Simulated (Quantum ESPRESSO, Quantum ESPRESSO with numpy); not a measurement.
# CaO (Lime): Seebeck coefficient, 600 K against p-type doping, fitted and tested on a withheld row

System: CaO (Lime), 1 Ca and 1 O in the cell, space group Fm-3m. Cell as run: a = 3.403, b = 3.403, c = 3.403 Å, angles 60.0, 60.0, 60.0°, 2 atoms. From the study “Band extrema and thermoelectric coefficients of CaO (Lime)”.

Method: DFT PBE, scalar-relativistic, plane waves, PseudoDojo norm-conserving pseudopotentials, table sr-pbe-0.4.1-standard (Quantum ESPRESSO 7.5). Settings shared by all rows: cutoff 84 Ry. Semilocal functionals usually give gaps that are too small, and light masses that are too light along with them. Without spin–orbit coupling the valence top is threefold; the coupling would split off one band and change the heavy-hole masses.

Mean of the diagonal.

Computed values, one withheld:

| p-type doping (cm⁻³) | Seebeck coefficient, 600 K (μV/K) |
| --- | --- |
| 1.000e17 | 950.2 |
| 1.000e18 | 751.8 |
| 3.000e18 | 657.2 |
| 1.000e19 | 553.5 |
| 3.000e19 | 459.3 |
| 1.000e20 | 356.9 |
| 3.000e20 | ? |
| 1.000e21 | 175.5 |

**Question.** Fit the rows given and predict the Seebeck coefficient, 600 K at p-type doping = 3.000e20 cm⁻³.

**Law.** For a non-degenerate semiconductor the Seebeck coefficient moves by (k/e) ln 10 = 198 μV/K for each decade of carriers, a straight line in log10 n. Only rows with |S| over 200 μV/K (a picked bound, near the onset of degeneracy) and past any maximum of |S| are used. In symbols, S = c0 + c1 log10 n, with Seebeck coefficient, 600 K in μV/K.

**Fit.** Least squares on 6 rows: the means are 18.659 for log10 n and 621.483 for the value; the sums about the means are Sxx = 5.80337 and Sxy = -1148.37. So c1 = Sxy/Sxx = -197.881 and c0 = 621.483 − c1 × 18.659 = 4313.74.

| p-type doping (cm⁻³) | log10 n | computed | fit | computed − fit |
| --- | --- | --- | --- | --- |
| 1.000e17 | 17 | 950.2 | 949.76 | 0.44 |
| 1.000e18 | 18 | 751.8 | 751.88 | -0.08 |
| 3.000e18 | 18.477 | 657.2 | 657.49 | -0.29 |
| 1.000e19 | 19 | 553.5 | 554.00 | -0.50 |
| 3.000e19 | 19.477 | 459.3 | 459.61 | -0.31 |
| 1.000e20 | 20 | 356.9 | 356.12 | 0.78 |

The slope is -198 μV/K a decade, 100 % of the non-degenerate 198.

**Prediction.** At p-type doping = 3.000e20 cm⁻³, log10 n = 20.477, so the law predicts 261.73 μV/K. The computed value is 266.1 μV/K, 4.37 above the prediction (1.7 % of it). The row lies beyond the fitted rows, so this is an extrapolation. The miss is 9.6 times the rms residual of the fit, 0.45.

Wall times in the study that this comes from, which may hold more runs than are used here (Quantum ESPRESSO's pw.x, PBE, CaO, 2 atoms, cutoff 84 Ry), all on 4 MPI ranks of Arm Neoverse V1, shared host:

| run | k-mesh | dense mesh | wall time |
| --- | --- | --- | --- |
| SCF | 6×6×6 | – | 3.2 s |
| SCF | 8×8×8 | – | 6.5 s |
| states at fixed density | 24×24×24 | 24×24×24 | 45 s |
| bands at fixed density | – | – | 19 s |

Each time is that of one step. Some steps read the files of earlier runs, which need not all be listed here.

[Hosts, paths, dates, database ids (printed as entryN), source tags and the programs' standing remarks are cut or masked in the printed files.]
